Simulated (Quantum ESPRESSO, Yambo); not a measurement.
# CdWO4 (P2/c): G0W0 in Yambo against the bands

How does the gap of CdWO4 (P2/c) converge in the bands?

Calculated with Yambo 5.3.0; LDA and many-body steps on it, plane waves.

## 1. The structure

Symmetry: P2/c, No. 13, monoclinic system. Conventional cell: a = 5.040 Å, b = 5.870 Å, c = 5.084 Å, α = 90.00°, β = 91.48°, γ = 90.00°. Nearest to Cd lie 6 O at 2.20 to 2.43 Å. Nearest to W lie 6 O at 1.78 to 2.15 Å. Nearest to O lie 2 W at 1.92 to 2.15 Å and 1 Cd at 2.20 Å. O has 1 W at 1.78 Å and 2 Cd at 2.28 to 2.43 Å nearest. Farther neighbours and most contacts between anions are not listed.

Coordinates:

```
Cd W O
1.0
     5.04000    0.00000    0.00000
     0.00000    5.87010    0.00000
    -0.13096    0.00000    5.08241
Cd W O
2 2 8
Direct
  0.50000 0.69729 0.25000
  0.50000 0.30271 0.75000
  0.00000 0.17855 0.25000
  0.00000 0.82145 0.75000
  0.20180 0.09550 0.95040
  0.79820 0.09550 0.54960
  0.79820 0.90450 0.04960
  0.20180 0.90450 0.45040
  0.24200 0.37030 0.38390
  0.75800 0.37030 0.11610
  0.75800 0.62970 0.61610
  0.24200 0.62970 0.88390
```

The cell and positions come from the Crystallography Open Database and are kept as given unless a step says otherwise. Spin-orbit coupling is left out unless a step names it.

## 2. 74 bands

This step: Yambo 5.3.0; G0W0 on LDA, plane waves, norm-conserving pseudopotentials.

Now the one-shot GW correction: screening in the RPA, then the self-energy of the levels asked for.

File gw1.in:

```
HF_and_locXC
gw0
dyson
ppa
em1d
rim_cut
RandQpts= 1000000
RandGvec= 1 RL
EXXRLvcs= 94 Ry
VXCRLvcs= 376 Ry
Chimod= "HARTREE"
% BndsRnXp
 1 | 74 |
%
NGsBlkXp= 5.5 Ry
% LongDrXp
 1 | 1 | 1 |
%
% GbndRnge
 1 | 74 |
%
DysSolver= "n"
ExtendOut
PPAPntXp= 27.21138 eV
% QPkrange
 3 | 3 | 57 | 60 |
 1 | 1 | 57 | 60 |
%
```

Launch:

```console
$ OMP_NUM_THREADS=2 mpirun -n 4 yambo -F gw1.in -J gw1 -C gw1 > gw1.log
```

Log:

```text
 Yambo, version 5.3.0

 [02] CORE Variables Setup
 =========================

  [... cell, symmetries and grids as in the set-up ...]

  [02.05] Energies & Occupations
  ==============================

  [X] === General ===
  [X] Electronic Temperature                        :  0.000000  0.000000 [eV K]
  [X] Bosonic    Temperature                        :  0.000000  0.000000 [eV K]
  [X] Finite Temperature mode                       : no
  [X] El. density                                   :  0.77146E+24 [cm-3]
  [X] Fermi Level                                   :  8.728327 [eV]

  [X] === Gaps and Widths ===
  [X] Conduction Band Min                           :  2.997649 [eV]
  [X] Valence Band Max                              :  0.000000 [eV]
  [X] Filled Bands                                  :   58
  [X] Empty Bands                                   :    59   349
  [X] Direct Gap                                    :  2.997649 [eV]
  [X] Direct Gap localized at k                     :  3
  [X] Indirect Gap                                  :  2.997649 [eV]
  [X] Indirect Gap between kpts                     :  3  3
  [X] Last valence band width                       :  0.441199 [eV]
  [X] 1st conduction band width                     :  0.717368 [eV]

 [03] Transferred momenta grid and indexing
 ==========================================

 IBZ Q-points                                      :  12
 BZ  Q-points                                      :  16

 K/Q-points units:
 rlu = crystal or reduced units; cc = cartesian coordinates; iku = interal k-units

 Q [ 1]         [rlu]:  0.000000  0.000000  0.000000
 Q [ 2]         [rlu]:  0.35366E-17   0.0000     -0.50000
 Q [ 3]         [rlu]:  0.000000 -0.500000  0.000000
 Q [ 4]         [rlu]:  0.35366E-17 -0.50000     -0.50000
 Q [ 5]         [rlu]:  0.25000       0.0000     -0.63661E-18
 Q [ 6]         [rlu]:  0.250000  0.000000 -0.500000
 Q [ 7]         [rlu]:  0.25000     -0.50000     -0.63661E-18
 Q [ 8]         [rlu]:  0.250000 -0.500000 -0.500000
 Q [ 9]         [rlu]: -0.50000       0.0000      0.12732E-17
 Q [10]         [rlu]:  0.500000  0.000000 -0.500000
 Q [11]         [rlu]: -0.50000     -0.50000      0.12732E-17
 Q [12]         [rlu]:  0.500000  0.500000 -0.500000

 [04] Coloumb potential Random Integration (RIM)
 ===============================================

  [04.01] RIM initialization
  ==========================

  * Diagonal components only detected *

  8 x (sBL volume)        :  0.122227 [a.u.]
  sBZ random points       :  1000000
  Points outside the sBZ  :   7990763
  RL volume               :  0.244454 [a.u.]
  Integrated volume       :  0.244736 [a.u.]

  [04.02] RIM integrals
  =====================

  Gamma point sphere radius             :  0.090020 [a.u.]
  Points outside the sphere             :   802047
  [Int_sBZ(q=0) 1/q^2]*(Vol_sBZ)^(-1/3) =:  7.360908
                                 should be <:  7.795600

  Summary of Coulomb integrals for non-metallic bands |Q|[au] RIM/Bare

  Q [1] 0.100000E-4 0.944239 * Q [5] 0.164981 0.757648
  Q [3] 0.283208 1.090704 * Q [2] 0.327100 1.166716
  Q [7] 0.327758 1.035984 * Q [9] 0.329963 0.924099
  Q [6] 0.362537 1.099478 * Q [4] 0.432668 1.091057
  Q [11] 0.434836 0.993103 * Q [10] 0.458595 1.023114
  Q [8] 0.460044 1.064249 * Q [12] 0.538996 1.023870

 [05] Dipoles
 ============

  [05.01] Setup: observables and procedures
  =========================================

  [WARNING] [x,Vnl] slows the Dipoles computation. To neglect it rename the ns.kb_pp file

 [06] Dynamic Dielectric Matrix (PPA)
 ====================================

 [WR./gw1//ndb.pp]---------------------------------------------------------------
  Brillouin Zone Q/K grids (IBZ/BZ)                :  12  16  12  16
  RL vectors                                       :  18397 [WF]
  Coulomb cutoff potential                         : none
  Electronic Temperature                           :  0.000000 [K]
  Bosonic    Temperature                           :  0.000000 [K]
  PPA    diel. fun.  energies                      : Slater exchange(X)+Perdew & Wang(C)
  wavefunctions                                    : Slater exchange(X)+Perdew & Wang(C)
  Global Gauge                                     : length
  X matrix size                                    :  261
  X band range                                     :    1   74
  X e/h energy range                               : -1.000000 -1.000000 [eV]
  X Time ordering                                  : R
  X Hxc Kernel                                     : HARTREE
  X Drude frequency                                :  0.000000  0.000000
  X poles                                          :  100.0000 [o/o]
  RL vectors in the sum                            :  18397
  [r,Vnl] included                                 : yes
  Field direction                                  :  0.577350E-5  0.577350E-5  0.577350E-5
  BZ energy Double Grid                            : no
  BZ energy DbGd points                            : 0
  BZ Q point size factor                           : -1.000000
  X Optical Averaged directions                    : none

 [07] Local Exchange-Correlation + Non-Local Fock
 ================================================

 [VXC] Plane waves :  125031
 [EXS] Plane waves :  15645

 QP @ state[ 1 ] K range:  1  1
 QP @ state[ 1 ] b range:   57   60
 QP @ state[ 2 ] K range:  3  3
 QP @ state[ 2 ] b range:   57   60

 [xc] Functional : Slater exchange(X)+Perdew & Wang(C)
 [xc] LIBXC used to calculate xc functional
  PP Number of Atomic Species                      :  3
  NLCC RL compoments                               :  125031
  PP Number of Atomic Species                      :  3
  NLCC RL compoments                               :  125031

 [xc] E_xc :  -72.74790 [Ha]
      E_xc :  -145.4958 [Ry]

  Local XC kind (lXC) : Slater exchange(X)+Perdew & Wang(C)
  Non-Local XC kind (nlXC) : Hartree-Fock

  Corrections @ K [1] :  [eV]
 <57|nlXC|57> = -24.80884 -0.16259E-17 <57|lXC|57> = -19.76322  0.000000
 <58|nlXC|58> = -25.53299 -0.79808E-17 <58|lXC|58> = -20.82945 -0.18882E-15
 <59|nlXC|59> = -11.91698  0.66353E-18 <59|lXC|59> = -17.16864  0.37763E-15
 <60|nlXC|60> = -12.37477 -0.20737E-17 <60|lXC|60> = -18.08660 -0.59005E-17

  Corrections @ K [3] :  [eV]
 <57|nlXC|57> = -24.48096 -0.47020E-17 <57|lXC|57> = -19.43870 -0.15489E-16
 <58|nlXC|58> = -25.78578 -0.78411E-17 <58|lXC|58> = -20.95771  0.18882E-15
 <59|nlXC|59> = -11.49919  0.26015E-17 <59|lXC|59> = -17.10840 -0.64906E-16
 <60|nlXC|60> = -11.09630 -0.16446E-17 <60|lXC|60> = -16.65712 -0.21242E-15

 [08] Dyson equation: Newton solver
 ==================================

  [08.01] G0W0 (W PPA)
  ====================

  [  GW  ] Bands range     :    1   74
  [GW/PPA] G damping       :  0.100000 [eV]

  QP @ state[ 1 ] K range:  1  1
  QP @ state[ 1 ] b range:   57   60
  QP @ state[ 2 ] K range:  3  3
  QP @ state[ 2 ] b range:   57   60

   Sc/G bands                                       :    1   74
   Sc/G damping                                     :  0.100000 ev
   Sc bands terminator                              : no
   Sx RL components                                 :  15645

   QP @ state[ 1 ] K range                          :  1  1
   QP @ state[ 1 ] b range                          :   57   60
   QP @ state[ 2 ] K range                          :  3  3
   QP @ state[ 2 ] b range                          :   57   60
   GF energies kind                                 : Slater exchange(X)+Perdew & Wang(C)
   GF WF`s kind                                     : Slater exchange(X)+Perdew & Wang(C)
   Xs energies kind                                 : Slater exchange(X)+Perdew & Wang(C)
   Xs WF`s kind                                     : Slater exchange(X)+Perdew & Wang(C)

 [11] Game Over & Game summary
```

Elapsed: 41 s, on 4 MPI ranks of Arm Neoverse V2, shared host; peak memory 7.2 GiB.

Numbers from this step:

```yaml
g0w0_gap_on_the_points_computed: 5.673 eV
starting_gap_on_the_mesh: 2.998 eV
k_of_the_valence_top: 0, -0.5, 0
k_of_the_conduction_bottom: 0, -0.5, 0
least_direct_g0w0_gap_on_the_computed_points: 5.673 eV
z_at_the_valence_top: 0.7543
z_at_the_conduction_bottom: 0.8029
```

The gap on the mesh goes from 3.00 eV to 5.67 eV, a correction of +2.68 eV.

## 3. 94 bands

gw2.in, as its differences from gw1.in of step 2:

```diff
@@ -12,3 +12,3 @@
 % BndsRnXp
- 1 | 74 |
+ 1 | 94 |
 %
@@ -19,3 +19,3 @@
 % GbndRnge
- 1 | 74 |
+ 1 | 94 |
 %
```

Launch:

```console
$ OMP_NUM_THREADS=2 mpirun -n 4 yambo -F gw2.in -J gw2 -C gw2 > gw2.log
```

Log:

```text
 Yambo, version 5.3.0

 [02] CORE Variables Setup
 =========================

  [... cell, symmetries and grids as in the set-up ...]

  [02.05] Energies & Occupations
  ==============================

  [X] === General ===
  [X] Electronic Temperature                        :  0.000000  0.000000 [eV K]
  [X] Bosonic    Temperature                        :  0.000000  0.000000 [eV K]
  [X] Finite Temperature mode                       : no
  [X] El. density                                   :  0.77146E+24 [cm-3]
  [X] Fermi Level                                   :  8.728327 [eV]

  [X] === Gaps and Widths ===
  [X] Conduction Band Min                           :  2.997649 [eV]
  [X] Valence Band Max                              :  0.000000 [eV]
  [X] Filled Bands                                  :   58
  [X] Empty Bands                                   :    59   349
  [X] Direct Gap                                    :  2.997649 [eV]
  [X] Direct Gap localized at k                     :  3
  [X] Indirect Gap                                  :  2.997649 [eV]
  [X] Indirect Gap between kpts                     :  3  3
  [X] Last valence band width                       :  0.441199 [eV]
  [X] 1st conduction band width                     :  0.717368 [eV]

 [03] Transferred momenta grid and indexing
 ==========================================

 IBZ Q-points                                      :  12
 BZ  Q-points                                      :  16

 K/Q-points units:
 rlu = crystal or reduced units; cc = cartesian coordinates; iku = interal k-units

 Q [ 1]         [rlu]:  0.000000  0.000000  0.000000
 Q [ 2]         [rlu]:  0.35366E-17   0.0000     -0.50000
 Q [ 3]         [rlu]:  0.000000 -0.500000  0.000000
[...]
[xc] LIBXC used to calculate xc functional
  PP Number of Atomic Species                      :  3
  NLCC RL compoments                               :  125031
  PP Number of Atomic Species                      :  3
  NLCC RL compoments                               :  125031

 [xc] E_xc :  -72.74790 [Ha]
      E_xc :  -145.4958 [Ry]

  Local XC kind (lXC) : Slater exchange(X)+Perdew & Wang(C)
  Non-Local XC kind (nlXC) : Hartree-Fock

  Corrections @ K [1] :  [eV]
 <57|nlXC|57> = -24.80884 -0.16259E-17 <57|lXC|57> = -19.76322  0.000000
 <58|nlXC|58> = -25.53299 -0.79808E-17 <58|lXC|58> = -20.82945 -0.18882E-15
 <59|nlXC|59> = -11.91698  0.66353E-18 <59|lXC|59> = -17.16864  0.37763E-15
[...]
Corrections @ K [3] :  [eV]
[...]
<59|nlXC|59> = -11.49919  0.26015E-17 <59|lXC|59> = -17.10840 -0.64906E-16
 <60|nlXC|60> = -11.09630 -0.16446E-17 <60|lXC|60> = -16.65712 -0.21242E-15

 [08] Dyson equation: Newton solver
 ==================================

  [08.01] G0W0 (W PPA)
  ====================

  [  GW  ] Bands range     :    1   94
  [GW/PPA] G damping       :  0.100000 [eV]

  QP @ state[ 1 ] K range:  1  1
  QP @ state[ 1 ] b range:   57   60
  QP @ state[ 2 ] K range:  3  3
  QP @ state[ 2 ] b range:   57   60

   Sc/G bands                                       :    1   94
   Sc/G damping                                     :  0.100000 ev
   Sc bands terminator                              : no
   Sx RL components                                 :  15645

   QP @ state[ 1 ] K range                          :  1  1
   QP @ state[ 1 ] b range                          :   57   60
   QP @ state[ 2 ] K range                          :  3  3
   QP @ state[ 2 ] b range                          :   57   60
   GF energies kind                                 : Slater exchange(X)+Perdew & Wang(C)
   GF WF`s kind                                     : Slater exchange(X)+Perdew & Wang(C)
   Xs energies kind                                 : Slater exchange(X)+Perdew & Wang(C)
   Xs WF`s kind                                     : Slater exchange(X)+Perdew & Wang(C)

 [11] Game Over & Game summary
```

The job ended after 66 s (4 MPI ranks; peak memory 7.2 GiB).

Numbers from this step:

```yaml
g0w0_gap_on_the_points_computed: 5.308 eV
starting_gap_on_the_mesh: 2.998 eV
k_of_the_valence_top: 0, -0.5, 0
k_of_the_conduction_bottom: 0, -0.5, 0
least_direct_g0w0_gap_on_the_computed_points: 5.308 eV
z_at_the_valence_top: 0.7709
z_at_the_conduction_bottom: 0.8159
```

Against the run before, the gap moves by −0.365 eV.

## 4. 131 bands

gw3.in, as its differences from gw2.in of step 3:

```diff
@@ -12,3 +12,3 @@
 % BndsRnXp
- 1 | 94 |
+ 1 | 131 |
 %
@@ -19,3 +19,3 @@
 % GbndRnge
- 1 | 94 |
+ 1 | 131 |
 %
```

Launch:

```console
$ OMP_NUM_THREADS=2 mpirun -n 4 yambo -F gw3.in -J gw3 -C gw3 > gw3.log
```

Log:

```text
 Yambo, version 5.3.0

 [02] CORE Variables Setup
 =========================

  [... cell, symmetries and grids as in the set-up ...]

  [02.05] Energies & Occupations
  ==============================

  [X] === General ===
  [X] Electronic Temperature                        :  0.000000  0.000000 [eV K]
  [X] Bosonic    Temperature                        :  0.000000  0.000000 [eV K]
  [X] Finite Temperature mode                       : no
  [X] El. density                                   :  0.77146E+24 [cm-3]
[...]
Sx RL components                                 :  15645

   QP @ state[ 1 ] K range                          :  1  1
   QP @ state[ 1 ] b range                          :   57   60
   QP @ state[ 2 ] K range                          :  3  3
   QP @ state[ 2 ] b range                          :   57   60
   GF energies kind                                 : Slater exchange(X)+Perdew & Wang(C)
   GF WF`s kind                                     : Slater exchange(X)+Perdew & Wang(C)
   Xs energies kind                                 : Slater exchange(X)+Perdew & Wang(C)
   Xs WF`s kind                                     : Slater exchange(X)+Perdew & Wang(C)

 [11] Game Over & Game summary
```

It took 1.9 min on 4 MPI ranks; peak memory 7.3 GiB; 13 min of CPU time.

Numbers from this step:

```yaml
g0w0_gap_on_the_points_computed: 5.037 eV
starting_gap_on_the_mesh: 2.998 eV
k_of_the_valence_top: 0, -0.5, 0
k_of_the_conduction_bottom: 0, -0.5, 0
least_direct_g0w0_gap_on_the_computed_points: 5.037 eV
```

Against the run before, the gap moves by −0.271 eV.

(Part 1 of 2 ends here.)

[Paths, hosts, dates, memory and timing lines, banners, echoed tables and standing remarks are left out of the program output.]

[Logs are printed without paths, hosts, clocks, repeated set-up lines and the standing remarks that a program may print on its own settings, such as how far it seeks lower states.]

[Runs of the session that timed out or met a known fault of the program may be left out.]

[Hosts, paths, dates, database ids (printed as entryN), source tags and the programs' standing remarks are cut or masked in the printed files.]

[This study's Quantum ESPRESSO runs used version 7.5.]
